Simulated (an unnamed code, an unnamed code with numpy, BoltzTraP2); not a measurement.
# Carriers in BP

How do electrons and holes move in BP? Find the band edges, their curvature and the transport coefficients against doping.

Program: the unnamed code. Level of theory: DFT LDA, scalar-relativistic, plane waves, PAW. Results are calculated unless marked as measured.

Most raw output is cut from this account.

## 1. The starting structure

Symmetry: F-43m, No. 216, cubic system. Conventional cell: a = 4.538 Å, b = 4.538 Å, c = 4.538 Å, α = 90.00°, β = 90.00°, γ = 90.00°. Nearest to B lie 4 P at 1.97 Å. P has 4 B at 1.97 Å nearest. Farther neighbours are not listed.

## 2. A first look on a coarse mesh

A cheap first run: it tells metal from semiconductor and sets the mesh and the occupations of what follows.

The input, input.yaml:

```yaml
crystal:
  lattice:
    - [0.0, 2.269, 2.269]
    - [2.269, 0.0, 2.269]
    - [2.269, 2.269, 0.0]
  atoms:
    - { symbol: B, position: [0.0, 0.0, 0.0] }
    - { symbol: P, position: [0.75, 0.75, 0.75] }
kpoints:
  mp_grid: { grid: [6, 6, 6] }
hamiltonian:
  xc: lda
scf:
  occupations: { method: gaussian, width: 0.05 }
output:
  forces: true
  stress: true
  eigenvalues: true
```

On the command line:

```sh
> dft run input.yaml --threads 2 --pin off --max-ram 5120MiB --backend cpu --events-out ev --progress --plain --runs-dir out
```

Run time: 0.42 s. Hardware: 2 threads of Arm Neoverse V1, shared host; peak memory 0.24 GiB.

A gap read on the k-mesh alone can miss the band edges.

This step gave:

- free energy: -876.6082 eV
- pressure: -5.108 GPa
- energy per atom: -438.3041 eV
- volume per atom: 11.68 Å³
- VBM k: 0, 0, 0
- CBM k: 0, -0.5, -0.5
- gap on the ground-state mesh: 1.298 eV
- direct gap on the ground-state mesh: 3.373 eV

The cell starts stretched (-5.1 GPa), and the mesh shows a gap of 1.30 eV.

## 3. The cell as tabulated

The cell keeps its given size, so that the results do not carry the functional's error in volume. Symmetry or small forces leave the ions in place.

input.yaml, the sections that differ from step 2:

```yaml
kpoints:
  mp_grid: { grid: [10, 10, 10] }
scf:
  occupations: { method: gaussian, width: 0.02 }
output:
  forces: true
  stress: true
  eigenvalues: true
  populations: true
  write_density: true
  write_potential: true
  elf: true
  volumetric_format: npy
# crystal, hamiltonian: as in step 2
```

It took 1.1 s on 2 threads; peak memory 0.27 GiB.

Numbers from this step:

```
free energy                         : -876.6255 eV
pressure                            : -5.226 GPa
energy per atom                     : -438.3128 eV
CBM k                               : 0, 0.4, 0.4
gap on the ground-state mesh        : 1.187 eV
direct gap on the ground-state mesh : 3.376 eV
```

Electrostatic potential energy in the ac plane of a cell with a along [110], b along [-110] and c along [001] of the cube at fractional y = 0.000, with atoms of B and P within 0.2 Å of it. With pseudopotentials it is smooth inside the atoms' cores, unlike the true potential.

Ten even steps from '_' (-60 eV) to '@' (12 eV), each cell a mean:
```
..++%%@@@@@@@@##::..++%%@@@@@@@@##::
**%%@@@@@@@@@@@@##**%%@@@@@@@@@@@@##
@@@@@@@@@@@@@@@@@@@@@@@@@@@@@@@@@@@@
@@@@@@@@@@@@@@@@@@@@@@@@@@@@@@@@@@@@
@@@@@@@@@@@@@@@@@@@@@@@@@@@@@@@@@@@@
@@@@@@@@@@@@@@@@@@@@@@@@@@@@@@@@@@@@
@@@@@@%%####%%@@@@@@@@@@%%####%%@@@@
@@@@##==::::**%%@@@@@@##==::::**%%@@
@@@@**..____==%%@@@@@@**..____==%%@@
%%%%##::____==%%%%%%%%##::____==%%%%
==##%%**==++##%%++==##%%**==++##%%++
__==%%%%%%%%%%**..__==%%%%%%%%%%**..
```
Columns run along a (6.4 Å; values clipped at the 3rd and 97th percentile), rows up along c (4.5 Å), edges of the conventional cell, whose origin can differ from the input's. Atoms in or near the plane, at fractional coordinates: B at (0.50, 0.00), B at (0.00, 0.00), P at (0.75, 0.25), P at (0.25, 0.25).

Valence density in the ac plane of a cell with a along [110], b along [-110] and c along [001] of the cube at fractional y = 0.000, with atoms of B and P within 0.2 Å of it. It is the smooth field of the valence electrons, not physical close to the nuclei.

Ten even steps from '_' (0.05 e/Å³) to '@' (0.86 e/Å³), each cell a mean:
```
****==::....--++******==::....--++**
**==::______..--++**==::______..--++
--::..________..----::..________..--
..______________....______________..
____________________________________
______..::::..__________..::::..____
____::==**++--..______::==**++--..__
__..==**++**++::..__..==**++**++::..
::--**++..::**++::::--**++..::**++::
++**@@%%--++@@%%++++**@@%%--++@@%%++
##@@@@@@##%%@@@@%%##@@@@@@##%%@@@@%%
==%%##++====**%%**==%%##++====**%%**
```
Columns run along a (6.4 Å), rows up along c (4.5 Å), edges of the conventional cell, whose origin can differ from the input's. Atoms in or near the plane, at fractional coordinates: B at (0.50, 0.00), B at (0.00, 0.00), P at (0.75, 0.25), P at (0.25, 0.25).

ELF in the ac plane of a cell with a along [110], b along [-110] and c along [001] of the cube at fractional y = 0.000, with atoms of B and P within 0.2 Å of it. It is the smooth field of the valence electrons, not physical close to the nuclei.

Values, 7 rows by 16 columns, each cell a mean:
```
0.29 0.41 0.41 0.25 0.21 0.34 0.44 0.33 0.29 0.41 0.41 0.25 0.21 0.34 0.44 0.33
0.47 0.33 0.14 0.04 0.02 0.08 0.25 0.43 0.47 0.33 0.14 0.04 0.02 0.08 0.25 0.43
0.11 0.07 0.06 0.09 0.10 0.07 0.06 0.09 0.11 0.07 0.06 0.09 0.10 0.07 0.06 0.09
0.04 0.12 0.33 0.52 0.56 0.42 0.19 0.06 0.04 0.12 0.33 0.52 0.56 0.42 0.19 0.06
0.21 0.43 0.53 0.30 0.25 0.44 0.52 0.29 0.21 0.43 0.53 0.30 0.25 0.44 0.52 0.29
0.59 0.83 0.84 0.32 0.15 0.68 0.88 0.70 0.59 0.83 0.84 0.32 0.15 0.68 0.88 0.70
0.20 0.66 0.86 0.74 0.67 0.83 0.80 0.36 0.20 0.66 0.86 0.74 0.67 0.83 0.80 0.36
```
Columns run along a (6.4 Å), rows up along c (4.5 Å), edges of the conventional cell, whose origin can differ from the input's. Atoms in or near the plane, at fractional coordinates: B at (0.50, 0.00), B at (0.00, 0.00), P at (0.75, 0.25), P at (0.25, 0.25).

## 4. Band mesh and path

A mesh of 24×24×24 points at fixed density shows where the extrema lie and feeds the interpolation.

input.yaml, the sections that differ from step 3:

```yaml
kpoints:
  mp_grid: { grid: [10, 10, 10] }
  band_path:
    path:
      - [[0.0, 0.0, 0.0], [-0.5, -0.5, 0.0], [-0.375, -0.375, 0.25]]
      - [[-0.375, 0.0, 0.375], [0.0, 0.0, 0.0], [0.0, 0.0, 0.5], [-0.5, -0.25, 0.25], [-0.5, -0.5, 0.0]]
    npoints: 8
scf:
  occupations: { method: gaussian, width: 0.01 }
  n_extra_bands: 8
output:
  eigenvalues: true
  boltztrap: { nscf_kmesh: [24, 24, 24] }
checkpoint:
  read: start.run
  write: ck
  compress: false
  write_wavefunctions: false
  write_every: 100000
# crystal, hamiltonian: as in step 3
```

Wall time 5.4 s (2 threads); peak memory 0.29 GiB; 10 s of CPU time.

The electronic bands at the labelled points (eV, zero at the Fermi level of the run; v1 is the highest filled band, c1 the lowest empty one):

```csv
point,v3,v2,v1,c1,c2,c3
Γ,-0.59,-0.59,-0.59,2.78,2.78,2.78
halfway,-4.24,-3.32,-3.32,1.17,4.27,7.05
X,-9.08,-4.70,-4.70,0.71,0.95,11.35
halfway,-8.96,-5.65,-4.54,0.98,2.33,10.62
U,-8.66,-6.84,-4.09,1.49,5.31,9.03
jump to K,-8.66,-6.84,-4.09,1.49,5.31,9.03
halfway,-5.46,-4.46,-1.67,3.92,4.45,5.48
Γ,-0.59,-0.59,-0.59,2.78,2.78,2.78
halfway,-5.42,-1.70,-1.70,3.37,4.13,4.13
L,-9.60,-2.34,-2.34,3.17,4.08,4.08
halfway,-9.00,-5.10,-3.71,3.51,4.57,7.63
W,-8.53,-6.28,-6.08,4.64,6.06,6.56
halfway,-8.85,-5.52,-5.46,2.25,2.67,9.53
X,-9.08,-4.70,-4.70,0.71,0.95,11.35
```

The path shows an indirect gap of 1.20 eV (valence top at Γ, conduction bottom between Γ and X). The least direct gap is 3.38 eV.

## 5. Locating the extrema

An extremum need not lie on a mesh point. Small steps around each candidate give slope and curvature, and a Newton step moves towards the true extremum.

input.yaml, the sections that differ from step 4:

```yaml
kpoints:
  mp_grid: { grid: [10, 10, 10] }
output:
  eigenvalues: true
  eigenstates:
    kpoints:
      - [0.0, 0.416666667, 0.416666667]
      - [0.0, 0.434708863, 0.434708863]
      - [0.018042196, 0.416666667, 0.434708863]
      - [0.018042196, 0.434708863, 0.416666667]
      - [0.012757759, 0.429424426, 0.442182185]
      - [-0.012757759, 0.429424426, 0.416666667]
      - [0.012757759, 0.442182185, 0.429424426]
      - [-0.012757759, 0.416666667, 0.429424426]
      - [0.025515518, 0.429424426, 0.429424426]
      - [0.0, 0.403908908, 0.429424426]
      - [0.0, 0.398624471, 0.398624471]
      - [-0.018042196, 0.416666667, 0.398624471]
      - [-0.018042196, 0.398624471, 0.416666667]
      - [-0.012757759, 0.403908908, 0.391151149]
      - [0.012757759, 0.403908908, 0.416666667]
      - [-0.012757759, 0.391151149, 0.403908908]
      - [0.012757759, 0.416666667, 0.403908908]
      - [-0.025515518, 0.403908908, 0.403908908]
      - [0.0, 0.429424426, 0.403908908]
# crystal, hamiltonian, scf, checkpoint: as in step 4
```

The job ended after 1.2 s (2 threads; peak memory 0.26 GiB).

## 6. Search between mesh points

input.yaml, the sections that differ from step 5:

```yaml
output:
  eigenvalues: true
  eigenstates:
    kpoints:
      - [0.0, 0.41294182, 0.41294182]
      - [0.0, 0.418955885, 0.418955885]
      - [0.006014065, 0.41294182, 0.418955885]
      - [0.006014065, 0.418955885, 0.41294182]
      - [0.004252586, 0.417194406, 0.421446993]
      - [-0.004252586, 0.417194406, 0.41294182]
      - [0.004252586, 0.421446993, 0.417194406]
      - [-0.004252586, 0.41294182, 0.417194406]
      - [0.008505173, 0.417194406, 0.417194406]
      - [0.0, 0.408689234, 0.417194406]
      - [0.0, 0.406927755, 0.406927755]
      - [-0.006014065, 0.41294182, 0.406927755]
      - [-0.006014065, 0.406927755, 0.41294182]
      - [-0.004252586, 0.408689234, 0.404436647]
      - [0.004252586, 0.408689234, 0.41294182]
      - [-0.004252586, 0.404436647, 0.408689234]
      - [0.004252586, 0.41294182, 0.408689234]
      - [-0.008505173, 0.408689234, 0.408689234]
      - [0.0, 0.417194406, 0.408689234]
# crystal, kpoints, hamiltonian, scf, checkpoint: as in step 5
```

The job ended after 1.2 s (2 threads; peak memory 0.26 GiB; 2.3 s of CPU time).

## 7. Effective masses

Central differences along 13 directions give the curvature at each extremum. Two step lengths are used, which the caption names.

input.yaml, the sections that differ from step 6:

```yaml
output:
  eigenvalues: true
  eigenstates:
    kpoints:
      - [0.0, 0.41258618, 0.41258618]
      - [0.0, 0.415475161, 0.415475161]
      - [0.002888981, 0.41258618, 0.415475161]
      - [0.002888981, 0.415475161, 0.41258618]
      - [0.002042818, 0.414628998, 0.416671815]
      - [-0.002042818, 0.414628998, 0.41258618]
      - [0.002042818, 0.416671815, 0.414628998]
      - [-0.002042818, 0.41258618, 0.414628998]
      [... 98 more points cut here ...]
# crystal, kpoints, hamiltonian, scf, checkpoint: as in step 6
```

Elapsed: 2.1 s, on 2 threads; peak memory 0.26 GiB.

This step gave:

```
gap                             : 1.183 eV
least direct gap at the extrema : 3.376 eV
```

Principal masses from central differences at 0.008 and 0.03 1/Å; none where several bands meet, where no mass tensor could be fitted or where the gap at the point is too small for a parabola. Band extrema:

```csv
band,point,k1,k2,k3,valleys in the zone,degeneracy,E - E_VBM (eV),direct gap there (eV),m1 (m_e),m2 (m_e),m3 (m_e),DOS mass of one valley (m_e),conductivity mass (m_e),non-parabolicity (1/eV)
conduction,Γ-X 0.83,0,0.4126,0.4126,6,1,1.183,5.115,0.225,0.225,1.23,0.396,0.309,-
valence,Γ,0,0,0,1,3,0,3.376,-,-,-,-,-,-
```

Cartesian directions of the cell. Directional masses, by row:

```csv
band,point,branch from the edge,offset from the edge (eV),m along 100 (m_e),m along 010 (m_e),m along 001 (m_e),m along 110 (m_e),m along 101 (m_e),m along 011 (m_e),m along 111 (m_e)
conduction,Γ-X 0.83,1,0,1.23,0.225,0.225,0.38,0.38,0.225,0.309
valence,Γ,1,0,0.346,0.346,0.346,2.53,2.53,2.53,0.641
valence,Γ,2,0,0.256,0.256,0.256,0.256,0.256,0.256,0.641
valence,Γ,3,0,0.256,0.256,0.256,0.156,0.156,0.156,0.132
```

Band alignment, in eV, zero at the valence-band maximum:

```csv
,energy (eV)
conduction Γ-X 0.83,1.18
valence Γ,0.00
valence Γ,0.00
valence Γ,0.00
```

The refined gap is 1.183 eV, 4 meV under the value on the ground-state mesh, which misses an extremum. The valence top is threefold here, which spin–orbit coupling would split.

## 8. Boltzmann transport at constant relaxation time

The bands are interpolated by star functions and summed on a fine mesh. With rigid bands and one relaxation time τ, the Seebeck coefficient is free of τ and the conductivities scale with it.

This step: DFT LDA, scalar-relativistic, plane waves, PAW (unnamed code with numpy post-processing).

Numbers from this step:

```
hole density-of-states mass at 300 K     : 1.05 m_e, all valleys
electron density-of-states mass at 300 K : 1.31 m_e, all valleys; rough where light
gap used                                 : 1.183 eV
```

Rigid bands, constant relaxation time; rows that the mesh does not resolve are left out; x, y and z agree. Transport, by row, the first 40 of 48 rows:

```csv
T (K),"doping (cm^-3, + holes)",mu - E_VBM (eV),S x (uV/K),sigma/tau x (1/(Ω m s)),kappa_e/tau x (W/(m K s)),S² sigma/tau x (W/(m K² s)),"R_H, B along z (cm³/C)",Lorenz number (1e-8 V²/K²),conductivity mass (m_e),minority/majority carriers,mean S with tau ~ 1/DOS (uV/K)
300,-1.00e21,1.426,-42.2,6.77e19,4.83e14,1.21e11,-0.00438,2.38,0.416,2.90e-26,-22.8
300,-3.00e20,1.295,-87.2,2.33e19,1.50e14,1.77e11,-0.0171,2.15,0.363,1.60e-23,-54.6
300,-1.00e20,1.23,-152.6,8.23e18,4.92e13,1.92e11,-0.0529,1.99,0.343,5.80e-22,-109.2
300,-3.00e19,1.184,-242.9,2.53e18,1.44e13,1.49e11,-0.178,1.89,0.334,1.10e-20,-192.1
300,-1.00e19,1.151,-333.1,8.49e17,4.74e12,9.42e10,-0.534,1.86,0.332,1.20e-19,-279.3
300,-3.00e18,1.119,-435.2,2.55e17,1.42e12,4.84e10,-1.78,1.85,0.331,1.40e-18,-380.2
300,-1.00e18,1.09,-529.4,8.52e16,4.72e11,2.39e10,-5.35,1.85,0.331,1.30e-17,-474
300,-1.00e17,1.03,-727.6,8.52e15,4.72e10,4.51e9,-53.5,1.84,0.331,1.30e-15,-672.1
300,1.00e17,0.1446,728,8.29e15,4.86e10,4.40e9,59.2,1.95,0.34,1.30e-15,638.2
300,1.00e18,0.0848,530,8.30e16,4.85e11,2.33e10,5.91,1.95,0.34,1.30e-17,440.5
300,3.00e18,0.0559,436.1,2.49e17,1.45e12,4.74e10,1.97,1.94,0.34,1.40e-18,347.5
300,1.00e19,0.0229,335.1,8.30e17,4.79e12,9.32e10,0.586,1.92,0.339,1.20e-19,249.6
300,3.00e19,-0.0101,246.8,2.48e18,1.40e13,1.51e11,0.193,1.88,0.34,1.10e-20,172.2
300,1.00e20,-0.0551,155.9,8.14e18,4.54e13,1.98e11,0.0555,1.86,0.346,5.90e-22,115.3
300,3.00e20,-0.1211,81.2,2.34e19,1.46e14,1.54e11,0.0169,2.09,0.362,1.50e-23,62.5
300,1.00e21,-0.2736,37.3,6.99e19,4.97e14,9.71e10,0.00453,2.37,0.403,1.30e-26,19.4
600,-1.00e21,1.416,-84.8,6.70e19,9.14e14,4.82e11,-0.00422,2.27,0.42,1.20e-13,-50.1
600,-3.00e20,1.274,-152.2,2.21e19,2.66e14,5.13e11,-0.0163,2,0.382,6.30e-12,-107.7
600,-1.00e20,1.19,-233.7,7.68e18,8.70e13,4.20e11,-0.0507,1.89,0.367,9.50e-11,-183.1
600,-3.00e19,1.118,-332.2,2.34e18,2.58e13,2.58e11,-0.171,1.84,0.361,1.30e-9,-278.8
600,-1.00e19,1.059,-425.3,7.84e17,8.58e12,1.42e11,-0.515,1.82,0.359,1.20e-8,-370.9
600,-3.00e18,0.9953,-528.5,2.36e17,2.57e12,6.58e10,-1.72,1.82,0.359,1.40e-7,-473.8
600,-1.00e18,0.9382,-623,7.86e16,8.57e11,3.05e10,-5.15,1.82,0.359,1.20e-6,-568.2
600,-1.00e17,0.819,-821,7.86e15,8.91e10,5.30e9,-51.5,1.89,0.358,1.20e-4,-766.1
600,1.00e17,0.3542,815.7,7.88e15,8.37e10,5.25e9,53.5,1.77,0.357,1.20e-4,759.2
600,1.00e18,0.235,617.6,7.88e16,8.03e11,3.01e10,5.35,1.7,0.358,1.20e-6,561.3
600,3.00e18,0.1779,523.1,2.36e17,2.41e12,6.47e10,1.78,1.7,0.358,1.40e-7,467.1
600,1.00e19,0.1146,419.8,7.87e17,8.04e12,1.39e11,0.533,1.7,0.358,1.20e-8,365.1
600,3.00e19,0.0547,326.3,2.35e18,2.42e13,2.51e11,0.177,1.71,0.359,1.30e-9,275
600,1.00e20,-0.0181,226.3,7.76e18,8.21e13,3.97e11,0.0518,1.76,0.363,9.30e-11,184
600,3.00e20,-0.1047,141.5,2.26e19,2.60e14,4.51e11,0.0164,1.92,0.375,5.80e-12,108.6
600,1.00e21,-0.2656,72.3,6.90e19,9.23e14,3.61e11,0.00462,2.23,0.408,7.80e-14,44.1
900,-1.00e21,1.399,-122.9,6.63e19,1.32e15,1.00e12,-0.00406,2.2,0.425,2.70e-9,-78.6
900,-3.00e20,1.238,-201.5,2.12e19,3.84e14,8.62e11,-0.0154,2.01,0.398,7.20e-8,-150.2
900,-1.00e20,1.132,-287.8,7.27e18,1.26e14,6.02e11,-0.0478,1.93,0.388,8.50e-7,-233.3
900,-3.00e19,1.031,-388.5,2.20e18,3.77e13,3.32e11,-0.161,1.9,0.384,1.00e-5,-332.5
900,-1.00e19,0.9436,-482.1,7.37e17,1.27e13,1.71e11,-0.485,1.92,0.383,9.70e-5,-425.6
900,-3.00e18,0.8495,-583.6,2.22e17,4.43e12,7.55e10,-1.61,2.22,0.382,0.0011,-526.9
900,-1.00e18,0.7648,-662.4,7.52e16,3.26e12,3.30e10,-4.67,4.81,0.378,0.0096,-604.2
900,-1.00e17,0.6223,-351.1,1.65e16,9.35e12,2.03e9,-9.23,63.1,-,0.38,-271.6
```

[end of part 1 of 2]

[Launcher and loader lines and one remark on files are left out of these logs.]

[Logs are printed without paths, hosts, clocks, repeated set-up lines and the standing remarks that a program may print on its own settings, such as how far it seeks lower states.]

[Hosts, paths, dates, database ids (printed as entryN), source tags and the programs' standing remarks are cut or masked in the printed files.]
